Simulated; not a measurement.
# NaTiS2 (R-3m) as a conductor: channels at the Fermi level

Aim: how many channels does NaTiS2 (R-3m) offer at the Fermi level along one axis?

Method: plane-wave DFT, PBE, PAW files; ballistic transport by layer matching (Landauer), zero bias.

## (1) The structure

Symmetry: R-3m, No. 166, trigonal system. The conventional cell has a = 3.586 Å, b = 3.586 Å, c = 19.729 Å, α = 90.00°, β = 90.00°, γ = 120.00°. Na has 6 S at 2.80 Å nearest. Nearest to Ti lie 6 S at 2.50 Å. Nearest to S lie 3 Ti at 2.50 Å and 3 Na at 2.80 Å. Farther neighbours and most contacts between anions are not listed.

As a file:

```cif
data_structure
_symmetry_space_group_name_H-M 'R-3m:H'
_symmetry_Int_Tables_number 166
_cell_length_a 3.5862
_cell_length_b 3.5862
_cell_length_c 19.7289
_cell_angle_alpha 90.000
_cell_angle_beta 90.000
_cell_angle_gamma 120.000
_cell_volume 219.74
loop_
_atom_site_label
_atom_site_type_symbol
_atom_site_symmetry_multiplicity
_atom_site_Wyckoff_symbol
_atom_site_fract_x
_atom_site_fract_y
_atom_site_fract_z
_atom_site_occupancy
Na1 Na 3 b 0.66667 0.33333 0.83333 1
Ti1 Ti 3 a 0.00000 0.00000 0.00000 1
S1 S 6 c 0.00000 0.00000 0.73758 1
```

## (2) Ground state

A single point of the primitive cell comes first: the pressure and the density of states show where the cell and the Fermi level stand, and the states by energy give velocity sums over the whole Fermi surface.

Input file input.yaml:

```yaml
crystal:
  lattice:
    - [1.7931047733, 1.0352495235, 6.5762893064]
    - [-1.7931047733, 1.0352495235, 6.5762893064]
    - [0.0, -2.0704990471, 6.5762893064]
  atoms:
    - { symbol: Na, position: [0.5, 0.5, 0.5] }
    - { symbol: Ti, position: [1.0, 0.0, 0.0] }
    - { symbol: S, position: [0.73757606, 0.73757606, 0.73757606] }
    - { symbol: S, position: [0.26242394, 0.26242394, 0.26242394] }
hamiltonian:
  xc: pbe
scf:
  occupations: { method: methfessel_paxton, width: 0.05 }
kpoints:
  mp_grid: { grid: [13, 13, 13] }
output:
  states_by_energy: { minimum_broadening: 0.025 }
  dos: { projected: false, e_range: [-8, 6], de: 0.05 }
  forces: true
  stress: true
```

Command:

```
dft run input.yaml --threads 2 --pin off --max-ram 4096MiB --backend cpu --events-out ev --progress --plain --runs-dir out
```

Numbers of over 12 decimals in the logs are rounded to 6 here.

The log of the run:

```text
basis.fft_grid_basis auto: the FFT boxes are laid along the combinations [[1, 0, -1], [0, 1, -1], [0, 0, 1]] of the cell's own vectors, 3.586, 3.586 and 6.895 Å long. The dense box has 24×24×48 points. Along the cell's own vectors, as sized, it would have 48×48×48, 4.00 times as many. Of the 12 symmetry operations that the crystal satisfies within crystal.symmetry.tolerance (time reversal apart; of a slab, those that [...]
Engine: dft, aarch64-unknown-linux-gnu
Pseudopotentials: kind: paw
Pseudopotential: Na, paw, valence charge 9, recommended cutoff 420 eV (normal), Na.paw
Pseudopotential: Ti, paw, valence charge 12, recommended cutoff 420 eV (normal), Ti.paw
Pseudopotential: S, paw, valence charge 6, recommended cutoff 420 eV (normal), S.paw
Functional definition: PBE
  parameter kappa = 0.804
  parameter beta = 0.066725
  exchange = pbe_x(kappa = kappa, mu = beta*pi^2/3)
  correlation = pbe_c(beta = beta)
Crystal: 4 atoms, lattice volume = 73.246 Å³
Basis set: ecut = 420 eV, 1419 PW (Γ), FFT grids on a1−a3, a2−a3, a3, exchange–correlation on 48×48×96 points (8 copies of the dense FFT grid, shifted against one another)
Bands: 21, of which v1, the nominal top of the filled ones, is band 17 counted from 1 (16 counted from 0)
Symmetry: 12 space group operations
Space group: R-3m (ITA 166), of the structure as read, at distance tolerance 4.2e-5 Å
k-points: 231 of 2197
Non-local potential: Na, projectors of the file, l = 0: 3, l = 1: 2, l = 2: 1
Non-local potential: Ti, projectors of the file, l = 0: 3, l = 1: 2, l = 2: 3, l = 3: 1
Non-local potential: S, projectors of the file, l = 0: 2, l = 1: 2, l = 2: 2
PAW form: soft (Blöchl's): semilocal exchange-correlation on the pseudo side does not see the compensation charge
PAW one-centre angular grid: Na, 110 points (default); XC on 64 Gauss nodes
PAW one-centre angular grid: Ti, 590 points (default); XC on 64 Gauss nodes
PAW one-centre angular grid: S, 110 points (default); XC on 64 Gauss nodes
Initial density: superposition of atomic densities (neutral atoms: chi_scale 0, normalization atom), corrected by the library's trained network
Initial wavefunctions: pseudopotential atomic-orbital guess
Functional: x = pbe(κ = 0.804, μ = 0.219515), c = pbe(β = 0.066725)
SCF iter   1: F=—  HF=-5795.651736 eV  |F-HF|=—  |Δ(HF+E_count)|=         —  Δρ=2.06e-3  dr2=4.57e-3  ethr=1.77e-3  ⟨swp⟩=5.4  Hψ=23161  notcnv=0
preconditioner: auto → Kerker (q_TF=auto, 2.389 Å⁻¹)  [metal: Δε(μ)=0.005 eV  Ē_g=7.238 eV  σ=0.050 eV  W_gap=0.09  n_scr=16 (ndim 8)  ℏωp=17.9 eV  f_vac=0.004  D(μ)=4.24/eV (n_scr^D=36)]
SCF iter   2: F=—  HF=-5795.650778 eV  |F-HF|=—  |Δ(HF+E_count)|=   9.58e-4  S|Δr|=    0.00e0  Δρ=1.04e-3  dr2=1.30e-3  ethr=1.39e-5  ⟨swp⟩=2.0  Hψ=7617  notcnv=0  defer=24
SCF iter   3: F=—  HF=-5795.650787 eV  |F-HF|=—  |Δ(HF+E_count)|=   8.75e-6  S|Δr|=    0.00e0  Δρ=2.07e-4  dr2=9.23e-5  ethr=3.95e-6  ⟨swp⟩=2.5  Hψ=7269  notcnv=0  defer=24
SCF iter   4: F=—  HF=-5795.650791 eV  |F-HF|=—  |Δ(HF+E_count)|=   4.21e-6  S|Δr|=    0.00e0  Δρ=8.10e-5  dr2=1.03e-5  ethr=2.80e-7  ⟨swp⟩=2.1  Hψ=6470  notcnv=0  defer=24
SCF iter   5: F=—  HF=-5795.650789 eV  |F-HF|=—  |Δ(HF+E_count)|=   1.90e-6  S|Δr|=    0.00e0  Δρ=3.28e-5  dr2=1.58e-6  ethr=3.13e-8  ⟨swp⟩=2.3  Hψ=7933  notcnv=0  defer=24
SCF iter   6: F=—  HF=-5795.650789 eV  |F-HF|=—  |Δ(HF+E_count)|=   3.98e-7  S|Δr|=    0.00e0  Δρ=1.32e-5  dr2=3.07e-7  ethr=4.80e-9  ⟨swp⟩=2.0  Hψ=8356  notcnv=0  defer=24
SCF iter   7: F=-5795.650789 eV  HF=-5795.650789 eV  |F-HF|=5.23e-9  |Δ(HF+E_count)|=   1.07e-8  S|Δr|=    0.00e0  Δρ=4.83e-6  dr2=3.28e-8  ethr=3.03e-10  ⟨swp⟩=4.3  Hψ=15292  notcnv=0
SCF 1 converged in 7 iterations: F = -5795.650789 eV  dr2 = 3.28e-8
  greatest PAW one-centre occupation: 0.999 electrons in one spin orbital (limit 2), on the Na atom at site 0 (counted from 0), in its partial waves of l = 0
NSCF: frozen V_eff on 8 k-points
SCF converged after 7 iterations
Stability not checked: this state was not tested for a lower state beside it, because cold or Methfessel-Paxton smearing, or corrected tetrahedra, fill the levels in a way that the test cannot read (fill_not_monotonic; see scf.lower_state_search)
Free energy (F): -5795.650789 eV
Harris-Foulkes:  -5795.650789 eV  (|F-HF|=5.23e-9)
Internal energy: -5795.650259 eV  (E = F + TS)
E sigma→0 (E₀):  -5795.650656 eV
Entropy (-TS):   -0.000530 eV (-0.132 meV/atom)
Fermi energy:    8.479036 eV
--- Per-component energies (eV) ---
  E_band       = -391.796277
  E_kinetic    = 608.297483
  E_local      = -2531.140516  (includes V_loc(G=0)·N_el)
  E_nonlocal   = 179.124583
  E_hartree    = 960.400139
  E_xc         = -332.746294
  E_vxc        = -349.694936  (∫ρ·V_xc dr)
  E_paw        = -2510.632618  (= ΣΔE_a)
  E_vpaw       = -219.183866  (= ΣTr[D̂ρ^β])
  E_aug_tail   = 0.000098  (compensation charges beyond the density's cutoff)
  E_ewald      = -2168.953134
  E_smearing   = -0.000530  (= −TS)
  E_closure    = -0.000000  (closes the sum)
  Σ components = -5795.650789   (vs F -5795.650789, Δ=0.00e0)
--- Forces (eV/Å), atoms counted from 1 ---
  atom   1  Na     0.00000000     0.00000000     0.00000000
  atom   2  Ti     0.00000000    -0.00000000     0.00000000
  atom   3  S      0.00000000    -0.00000000     0.02825815
  atom   4  S     -0.00000000     0.00000000    -0.02825815
  max |Σ_I F_I| component: 2.31e-18 eV/Å
--- Stress (GPa, compression-positive) ---
       -1.363350       0.000000       0.000000
        0.000000      -1.363350      -0.000000
        0.000000      -0.000000       1.641026
  P = ⅓ Tr σ = -0.3619 GPa (-3.619 kbar)
--- Band table (eV; the first three rows and the last of 231) ---
  k-point 0: bands = [... 13 lower, 6.3252, 7.0416, 7.0416, 8.4382, 8.4382, 8.7431, 10.8392, 10.8392]
  k-point 1: bands = [... 13 lower, 6.4111, 6.6069, 6.8670, 8.4980, 8.6035, 8.8146, 10.6155, 10.7934]
  k-point 2: bands = [... 13 lower, 5.7152, 6.4664, 6.5197, 8.4624, 8.9087, 9.0269, 10.3143, 10.7076]
  k-point 230: bands = [... 13 lower, 5.3278, 6.5449, 6.7958, 8.4930, 8.6002, 9.1906, 10.6469, 10.8868]
```

Elapsed: 6.6 min, on 2 threads of Arm Neoverse V2, shared host; peak memory 1.3 GiB; 11 min of CPU time.

This run has no spin polarisation although its electron count is odd.

Numbers from this step:

| Item | Value |
| --- | --- |
| free energy | -5795.6508 eV |
| energy at zero smearing | -5795.6507 eV |
| Fermi energy | 8.479 eV |
| pressure | -0.3619 GPa |

The density of states has structure finer than the step of the table below, so its rows give means over 0.2 eV, whole bins alone (the curve runs from -8 to 0.9 eV). Peaks (eV: height): -5.00: 7.34, -3.55: 12.1, 0.05: 4.82, 0.80: 12.0.

Cut short of the highest computed levels, where the bands run out. Density of states against energy, zero at the Fermi level; means over each step:

```
energy (eV)  density of states (states/eV a cell)
       -6.2                                     0
       -6.0                                 0.359
       -5.8                                  1.35
       -5.6                                  1.77
       -5.4                                  2.56
       -5.2                                  3.89
       -5.0                                  5.79
       -4.8                                  1.92
       -4.6                                  1.39
       -4.4                                  1.98
       -4.2                                  2.50
       -4.0                                  2.84
       -3.8                                  4.38
       -3.6                                  7.76
       -3.4                                  4.18
       -3.2                                  3.14
       -3.0                                  3.30
       -2.8                                  3.46
       -2.6                                  2.63
       -2.4                                  1.95
       -2.2                                  1.22
       -2.0                                 0.871
       -1.8                                 0.470
       -1.6                                 0.284
       -1.4                                0.0117
       -1.2                                     0
       -1.0                                     0
       -0.8                                     0
       -0.6                                 0.192
       -0.4                                  1.24
       -0.2                                  2.04
        0.0                                  3.76
        0.2                                  2.70
        0.4                                  2.46
        0.6                                  3.25
        0.8                                  6.72
```

The pressure of -0.36 GPa shows that this functional would shrink the cell, by an amount that the stiffness sets; the lattice is kept as given.

## (3) Current along the normal of (001)

The cell is set up so that its first two vectors span the (001) plane. A perfect crystal passes every channel, so the count of right-moving states at the Fermi level is the result. The mesh across the current, 28×28, is finer than the density's, because channels open and close sharply across the zone. Energies from -0.27 to 0.27 eV in steps of 0.036 eV cover the slope of the Fermi function at 300 K, so the program can form a conductance.

System of this step: NaTiS2. It takes space group R-3m (No. 166, trigonal). The conventional cell has a = 3.586 Å, b = 3.586 Å, c = 19.729 Å, α = 90.00°, β = 90.00°, γ = 120.00°. Ti has 6 S at 2.50 Å nearest. S has 3 Ti at 2.50 Å and 3 Na at 2.80 Å nearest. Nearest to Na lie 6 S at 2.80 Å. built on the (0 0 1) plane. Farther neighbours and most contacts between anions are not listed.

Input file input.yaml:

```yaml
crystal:
  lattice:
    - [3.5862095466, 0.0, 0.0]
    - [-1.7931047733, 3.1057485706, 0.0]
    - [1.7931047733, -1.0352495235, 6.5762893064]
  atoms:
    - { symbol: Ti, position: [0.0, 0.0, 0.0] }
    - { symbol: S, position: [0.26242394, 0.73757606, 0.21272818] }
    - { symbol: Na, position: [0.5, 0.5, 0.5] }
    - { symbol: S, position: [0.73757606, 0.26242394, 0.78727182] }
hamiltonian:
  xc: pbe
scf:
  occupations: { method: methfessel_paxton, width: 0.05 }
kpoints:
  mp_grid: { grid: [13, 13, 6] }
output:
  transmission:
    leads: [[0, 0]]
    kmesh: [28, 28]
    e_range: [-0.27, 0.27]
    de: 0.036
```

The log of the run:

```text
Warning: crystal.symmetry: narrowed to the stabiliser of the k-point mesh — unitary ops 12 → 4; excluded 8 operations that carry a point of the 13×13×6 mesh (shift [0, 0, 0]) off the mesh (the run samples exactly the mesh kpoints.mp_grid names, as under crystal.symmetry.detect: false, and its converged state has the mesh's symmetry, not the crystal's; ε∞, the Born charges and the force constants of a linear response (`dielectric:` by the response, `phonons.method: dfpt`) are averaged over those of the crystal's operations that the state keeps within a tolerance, where `mesh_tensors`, `unaveraged_element` or `gamma_mean_max_change_ev_ang2` stands beside them; [rest of the remark cut]
[...]
Crystal: 4 atoms, lattice volume = 73.246 Å³
Basis set: ecut = 420 eV, 1419 PW (Γ)
Bands: 21, of which v1, the nominal top of the filled ones, is band 17 counted from 1 (16 counted from 0)
Symmetry: 4 space group operations
k-points: 280 of 1014
[...]
SCF iter   1: F=—  HF=-5795.651733 eV  |F-HF|=—  |Δ(HF+E_count)|=         —  Δρ=2.06e-3  dr2=4.57e-3  ethr=1.77e-3  ⟨swp⟩=5.3  Hψ=28102  notcnv=0
[...]
SCF iter   7: F=-5795.650765 eV  HF=-5795.650765 eV  |F-HF|=5.94e-9  |Δ(HF+E_count)|=   9.77e-9  S|Δr|=    0.00e0  Δρ=4.85e-6  dr2=3.36e-8  ethr=3.03e-10  ⟨swp⟩=2.7  Hψ=12133  notcnv=0
SCF 1 converged in 7 iterations: F = -5795.650765 eV  dr2 = 3.36e-8
[...]
transmission: 198 of 1899 steps passed
transmission: 387 of 1899 steps passed
[...]
transmission: 1899 of 1899 steps passed
SCF converged after 7 iterations
[...]
Free energy (F): -5795.650765 eV
[...]
Internal energy: -5795.650147 eV  (E = F + TS)
E sigma→0 (E₀):  -5795.650610 eV
Entropy (-TS):   -0.000617 eV (-0.154 meV/atom)
Fermi energy:    8.479027 eV
[...]
--- Band table (eV; the first three rows and the last of 280) ---
  k-point 0: bands = [... 13 lower, 6.3252, 7.0416, 7.0416, 8.4383, 8.4384, 8.7432, 10.8392, 10.8392]
  k-point 1: bands = [... 13 lower, 5.9640, 7.0211, 7.0211, 8.4402, 8.4403, 8.8762, 10.8629, 10.8630]
  k-point 2: bands = [... 13 lower, 5.2559, 6.9804, 6.9804, 8.4438, 8.4438, 9.0385, 10.9103, 10.9103]
  k-point 279: bands = [... 13 lower, 4.9729, 5.3058, 5.7059, 7.8782, 9.3042, 9.5695, 10.9653, 11.1945]
--- Transmission ---
  basis      : 91 plane waves across, 9 finite elements along
  points     : 211, standing for a mesh of 28 x 28
  filling    : by the input's occupations and mesh, since the crystals that have channels conduct as metals do. If one of these is a semiconductor, that mesh has misplaced its level
  energies   : 16 from -0.270000 to 0.270000 eV about the Fermi level, 0.036000 eV apart; the leads are filled to 0.000000 eV, and channels, transmission and decay are at 0.018000 eV
  crystal 0  : S2Ti1Na1, at the sites [0, 0], period 6.5763 Å: whole cells are its period
    offset         : up to 0.0000 Å between an atom of the period and one for which it stands
    filled         : 3.9 meV over the level at which it is neutral
    channels       : 2.448980e-1 a spin
    conductance    : 1.5559e14 S/m² at 300 K; may be off by some 0.0 % by where its bands' edges are placed, 16.0 % from the k-mesh, 0.3 % from the distance to neutral
    slowest decay  : 0.0529 /Å at (-0.3571, 0.2143)
```

Elapsed: 3.9 min, on 2 threads; peak memory 0.57 GiB.

This step gave:

```yaml
energy_at_zero_smearing: -5795.6506 eV
cell_area: 11.14 Å²
ballistic_conductance_of_the_lead: 1.56e14 S/m²
estimated_errors_of_the_lead_s_conductance: 0, 16, 0.3 % (band edges, k-mesh, distance from neutral)
lead_conductance_per_cell: 0.2237 G₀
```

Per spin. Open channels, zone mean, lead against energy, zero at the Fermi level:

```
energy (eV)  open channels, zone mean, lead
     -0.270                           0.214
     -0.234                           0.207
     -0.198                           0.207
     -0.162                           0.207
     -0.126                           0.222
     -0.090                           0.191
     -0.054                           0.222
     -0.018                           0.214
      0.018                           0.245
      0.054                           0.214
      0.090                           0.199
      0.126                           0.168
      0.162                           0.199
      0.198                           0.115
      0.234                          0.0842
      0.270                           0.131
```

Open channels over k1 and k2. At -0.0180 eV from the Fermi level (the log's summary may quote the solved energy on the other side of it).

Ten even steps from '_' (0.00) to '@' (1.00), each cell a mean:
```
__________##::______@@______________@@____________##::__
____________@@==____@@==____________@@______________++==
**__________--@@____--@@____________@@________________--
..##__________..%%____@@____________@@__________________
____##@@::______##::____@@________@@@@__________________
______++++++++____@@____++++____++@@++__________________
__________::::####@@##____@@####@@::____________________
######@@....______%%%%______%%%%________..@@@@##########
______******----______________________--@@****__________
____________====++++______++++______++@@==______________
________________::@@##____@@::##____@@@@________________
________________::@@##______####______####::::__________
____________====@@++______________________++++======____
************@@@@--________****______****______----@@****
................________%%@@@@%%____@@@@####______......
____________________::@@##____##::____@@____####::::____
____________________@@@@________@@____++++______++@@++__
____________________@@::________::##____@@________::::##
##..________________@@____________@@..____@@..__________
__**--______________@@____________**@@____**@@__________
____==++____________@@______________@@______==++________
______::##__________@@______________@@________::##______
```
Columns: k1 (b1) from -0.5 to 0.464; rows upwards: k2 (b2) from -0.5 to 0.464.

K parallel (0, 0); listed up to 1.5 Å⁻¹. Im kz of the slowest decaying states against energy, zero at the Fermi level:

```
energy (eV)  decay 1 (Å⁻¹)  decay 2 (Å⁻¹)  decay 3 (Å⁻¹)  decay 4 (Å⁻¹)
     -0.270          0.194          0.532          0.835           1.17
     -0.234          0.191          0.526          0.828           1.15
     -0.198          0.188          0.518          0.518          0.821
     -0.162          0.184          0.504          0.504          0.814
     -0.126          0.180          0.482          0.482          0.806
     -0.090          0.175          0.439          0.439          0.799
     -0.054          0.170          0.311          0.311          0.791
     -0.018          0.163          0.405          0.405          0.783
      0.018          0.156          0.724          0.725          0.775
      0.054          0.148          0.760          0.760          0.766
      0.090          0.138          0.758          0.783          0.783
      0.126          0.126          0.749          0.800          0.800
      0.162          0.111          0.736          0.736          0.740
      0.198         0.0921          0.699          0.699          0.730
      0.234         0.0640          0.680          0.680          0.720
      0.270          0.667          0.668          0.710           1.01
```

The program's largest error estimate for it is 16 %, from the k-mesh.

By hand: G/A = G0 N/A = 7.748×10⁻⁵ S × 0.2237 / 11.14×10⁻²⁰ m² = 0.156×10¹⁵ S/m², with N the thermal mean of the channels per spin.

(Part 1 of 2 ends here.)

[Logs are printed without paths, hosts, clocks, repeated set-up lines and the standing remarks that a program may print on its own settings, such as how far it seeks lower states.]

[Hosts, paths, dates, database ids (printed as entryN), source tags and the programs' standing remarks are cut or masked in the printed files.]
